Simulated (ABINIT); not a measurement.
# TlBr (Pm-3m): G0W0 with ABINIT, start to end, part 3 of 3

Aim: the G0W0 gap of TlBr (Pm-3m) on PBE, step by step.

ABINIT 10.8.3; PBE and many-body steps on it, plane waves. Known limits of the many-body steps: not at the basis limit; exchange with frozen shells missing; no spin-orbit coupling; coarse k mesh.

So far. Step 4 (Empty states on the mesh, 2×2×2 mesh, 39 bands): On this mesh the gap is 1.863 eV. Step 5 (Screening, 2×2×2 mesh, 35 bands, screening to 87.1 eV): Local fields lower ε∞ by 12 %. On a Γ-centred mesh this coarse the value itself is usually too large, while a short band sum pulls it down.

**6. Self-energy, 2×2×2 mesh, 35 bands, screening to 87.1 eV**

The self-energy is evaluated for the states that the input lists, and the levels follow from it, in one-shot runs by the linearised quasiparticle equation.

This step: G0W0 on PBE, plane waves, norm-conserving pseudopotentials.

run.abi

```
acell 3*1.0 Angstrom
rprim 
  3.980000000000 0.000000000000 0.000000000000
  0.000000000000 3.980000000000 0.000000000000
  0.000000000000 0.000000000000 3.980000000000
ntypat 2
znucl 81 35
natom 2
typat 1 2
xred 
  0.000000000000 0.000000000000 0.000000000000
  0.500000000000 0.500000000000 0.500000000000
pp_dirpath "pseudos"
pseudos "Tl.upf, Br.upf"
ecut 27
ngkpt 2 2 2
nshiftk 1
shiftk 0 0 0
kptopt 1
chksymbreak 0
istwfk *1
occopt 1
irdwfk 1
optdriver 4
nband 35
gwcalctyp 0
ecutsigx 27
symsigma 1
nkptgw 2
kptgw 
  0.5000000000 0.0000000000 0.0000000000
  0.0000000000 0.0000000000 0.0000000000
bdgw 
  8 13
  8 12
ecuteps 3.2
irdscr 1
ppmodel 1
indata_prefix "in"
outdata_prefix "out"
tmpdata_prefix "tmp"
```

Launch:

```console
> OMP_NUM_THREADS=1 mpirun -n 4 abinit run.abi > log
```

Numbers of over 12 decimals in the logs are rounded to 6 here.

The program printed:

```text
.Version 10.8.3 of ABINIT. v10.8.2 released Aug 2026.

 Symmetries : space group Pm -3 m (#221); Bravais cP (primitive cubic)
[... echo of the input left out ...]
== DATASET  1 ==================================================================
-   mpi_nproc: 4, omp_nthreads: 1 (-1 if OMP is not activated)

--- !DatasetInfo
iteration_state: {dtset: 1, }
dimensions: {natom: 2, nkpt: 4, mband: 35, nsppol: 1, nspinor: 1, nspden: 1, mpw: 2897, }
cutoff_energies: {ecut:  27.0, pawecutdg:  -1.0, }
electrons: {nelect:   2.00000000E+01, charge:   0.00000000E+00, occopt:   1.00000000E+00, tsmear:   1.00000000E-02, }

 SIGMA: Calculation of the GW corrections

 Based on a program developped by R.W. Godby, V. Olevano, G. Onida, and L. Reining.
 Incorporated in ABINIT by V. Olevano, G.-M. Rignanese, and M. Torrent.
.Using double precision arithmetic ; gwpc =  8

[... cell and pseudopotentials left out ...]
--------------------------------------------------------------------------------

 ==== K-mesh for the wavefunctions ====
 Number of points in the irreducible wedge :     4
[... list of points left out ...]
 Together with 48 symmetry operations and time-reversal symmetry
 yields     8 points in the full Brillouin Zone.

 ==== Q-mesh for screening function ====
 Number of points in the irreducible wedge :     4
[... list of points left out ...]
 Together with 48 symmetry operations and time-reversal symmetry
 yields     8 points in the full Brillouin Zone.

 vcoul_init : cutoff-mode = AUXILIARY_FUNCTION
 q-points for optical limit:   1
     1)      0.000010    0.000020    0.000030
 setmesh: FFT mesh size selected  =    36x   36x   36
          total number of points  =        46656

 Number of electrons calculated from density =   20.0000; Expected =   20.0000
 average of density, n =  0.047009
 r_s =    1.7189
 omega_plasma =   20.9145 [eV]

 === KS Band Gaps ===
  >>>> For spin  1
   Minimum direct gap =   1.8632 [eV], located at k-point      :   0.5000  0.0000  0.0000
   Fundamental gap    =   1.8632 [eV], Top of valence bands at :   0.5000  0.0000  0.0000
                                       Bottom of conduction at :   0.5000  0.0000  0.0000
 SIGMA fundamental parameters:
 PLASMON POLE MODEL  1
 number of plane-waves for SigmaX                 2897
 number of plane-waves for SigmaC and W            123
 number of plane-waves for wavefunctions          2897
 number of bands                                    35
 number of independent spin polarizations            1
 number of spinorial components                      1
 number of k-points in IBZ                           4
 number of q-points in IBZ                           4
 number of symmetry operations                      48
 number of k-points in BZ                            8
 number of q-points in BZ                            8
 number of frequencies for dSigma/dE                 9
 frequency step for dSigma/dE [eV]                0.25
 number of omega for Sigma on real axis              0
 max omega for Sigma on real axis  [eV]           0.00
 zcut for avoiding poles [eV]                     0.10

 EPSILON^-1 parameters (SCR file):
 dimension of the eps^-1 matrix on file            123
 dimension of the eps^-1 matrix used               123
 number of plane-waves for wavefunctions          2897
 number of bands                                    35
 number of q-points in IBZ                           4
 number of frequencies                               2
 number of real frequencies                          1
 number of imag frequencies                          1

 matrix elements of self-energy operator (all in [eV])

 Perturbative Calculation

--- !SelfEnergy_ee
iteration_state: {dtset: 1, }
kpoint     : [   0.500,    0.000,    0.000, ]
spin       : 1
KS_gap     :    1.863
QP_gap     :    2.248
Delta_QP_KS:    0.385
data: !SigmaeeData |
     Band     E0 <VxcDFT>   SigX SigC(E0)      Z dSigC/dE  Sig(E)    E-E0       E
        8   1.391 -13.101 -16.613   3.516   0.780  -0.282 -13.098   0.003   1.394
        9   1.391 -13.101 -16.613   3.516   0.780  -0.282 -13.098   0.003   1.394
       10   2.190 -13.375 -15.870   2.478   0.793  -0.261 -13.388  -0.013   2.178
       11   4.053  -8.537  -5.207  -2.873   0.816  -0.225  -8.164   0.372   4.426
       12   7.964  -9.384  -5.600  -2.976   0.815  -0.228  -8.726   0.658   8.621
       13   7.964  -9.384  -5.600  -2.976   0.815  -0.228  -8.726   0.658   8.621

--- !SelfEnergy_ee
iteration_state: {dtset: 1, }
kpoint     : [   0.000,    0.000,    0.000, ]
spin       : 1
KS_gap     :    8.318
QP_gap     :    9.172
Delta_QP_KS:    0.854
data: !SigmaeeData |
     Band     E0 <VxcDFT>   SigX SigC(E0)      Z dSigC/dE  Sig(E)    E-E0       E
        8   0.893 -12.426 -16.077   3.501   0.777  -0.287 -12.543  -0.117   0.775
        9   0.893 -12.426 -16.077   3.501   0.777  -0.287 -12.543  -0.117   0.775
       10   0.893 -12.426 -16.077   3.501   0.777  -0.287 -12.543  -0.117   0.775
       11   9.211  -7.982  -3.334  -3.736   0.808  -0.238  -7.245   0.737   9.947
       12   9.211  -7.982  -3.334  -3.736   0.808  -0.238  -7.245   0.737   9.947

== END DATASET(S) ==============================================================
================================================================================

 -outvars: echo values of variables after computation  --------
           etotal      0.0000000000E+00
            nband          35
             nkpt           4
          spgroup         221
 [... the other variables as echoed above ...]

 Calculation completed.
```

Run time: 2.5 s. Hardware: 4 MPI ranks of Arm Neoverse V2, shared host; peak memory 0.12 GiB; 9.7 s of CPU time.

This step gave:

```yaml
g0w0_gap_on_the_points_computed: 2.248 eV
starting_gap_on_the_mesh: 1.863 eV
k_of_the_valence_top: 0.5, 0, 0
k_of_the_conduction_bottom: 0.5, 0, 0
z_at_the_valence_top: 0.793
z_at_the_conduction_bottom: 0.816
least_direct_g0w0_gap_on_the_computed_points: 2.248 eV
```

The gap on the mesh goes from 1.86 eV to 2.25 eV, a correction of +0.38 eV.

Limits: finite bands, cutoff and mesh; exchange with frozen shells missing; no spin-orbit coupling; coarse k mesh. v1 is the top filled band, c1 the lowest empty one. The levels before and after the correction (eV, zero at the valence-band top of each column):

```csv
,conduction bottom,valence top
Kohn-Sham,1.86,0.00
G0W0,2.25,0.00
```

```csv
,level,energy (eV)
Kohn-Sham,(0.5 0 0) v3-v2,-0.799
Kohn-Sham,(0.5 0 0) v1,0.000
Kohn-Sham,(0.5 0 0) c1,1.863
Kohn-Sham,(0.5 0 0) c2-c3,5.773
G0W0,(0.5 0 0) v3-v2,-0.784
G0W0,(0.5 0 0) v1,0.000
G0W0,(0.5 0 0) c1,2.248
G0W0,(0.5 0 0) c2-c3,6.443
```

**7. Where the time went**

Times are wall times on 4 MPI ranks of Arm Neoverse V2, shared host, good to a factor of about two.

```csv
step,time,share,memory (GiB)
ground state,6.8 s,29 %,0.28
bands along the symmetry lines,8 s,34 %,0.28
empty states on the mesh,3.5 s,15 %,0.25
screening,2.5 s,11 %,0.09
self-energy,2.5 s,11 %,0.12
```

**8. What came out**

| Property | Result |
| --- | --- |
| PBE gap | 1.86 eV, direct |
| G0W0 gap on the mesh | 2.25 eV |
| GW settings | 2×2×2 mesh, 35 bands, screening to 87.1 eV, Godby-Needs plasmon pole |
| known limits | not at the basis limit; exchange with frozen shells missing; no spin-orbit coupling; coarse k mesh |

G0W0 moves the gap on the mesh from 1.86 eV to 2.25 eV (+0.38 eV), with Z of 0.79 and 0.82 at the edges. Local fields lower the RPA ε∞ on this mesh from 18.12 to 15.95; a Γ-centred mesh this coarse tends to raise both, most where the direct gap is narrow, while a short band sum lowers them. Only 2 of the mesh's irreducible points were corrected, so a valley elsewhere could overtake. Bands and cutoff are finite, so the gap is not at the basis limit. The miss can reach some tenths of an eV and take either sign; the mesh is an error of its own. In the G0W0 run levels were corrected at 2 k points alone, so a gap called «on the mesh» is the least over those, and an edge elsewhere would be missed. The 2×2×2 mesh is coarse for this cell, which bears on the long-range parts of exchange and screening. Where an edge is built on 6p states of lead, bismuth or thallium, scalar-relativistic gaps usually stand too wide, by a few tenths to over one eV. The norm-conserving file of at least one element keeps a d shell over frozen s and p shells of the same row. Exchange with those shells is missing from the self-energy, an error of 0.3 to 0.9 eV in cases checked, whose sign depends on which edge lies on those atoms. The many-body steps are scalar-relativistic: spin-orbit coupling is not in them.

[Paths, hosts, dates, memory and timing lines, banners, echoed tables and standing remarks are left out of the program output.]

[Logs are printed without paths, hosts, clocks, repeated set-up lines and the standing remarks that a program may print on its own settings, such as how far it seeks lower states.]

[Runs of the session that timed out or met a known fault of the program may be left out.]

[Hosts, paths, dates, database ids (printed as entryN), source tags and the programs' standing remarks are cut or masked in the printed files.]

[G0W0 gaps are taken among the corrected bands and points alone; a level outside them can change the order at an edge.]

[Where the unnamed code stands beside ABINIT at settings called matched, ABINIT's density can come from a denser mesh and the files from another edition; pairs whose starting gaps differed by over 0.03 eV were left out, so agreement reads better than it is.]
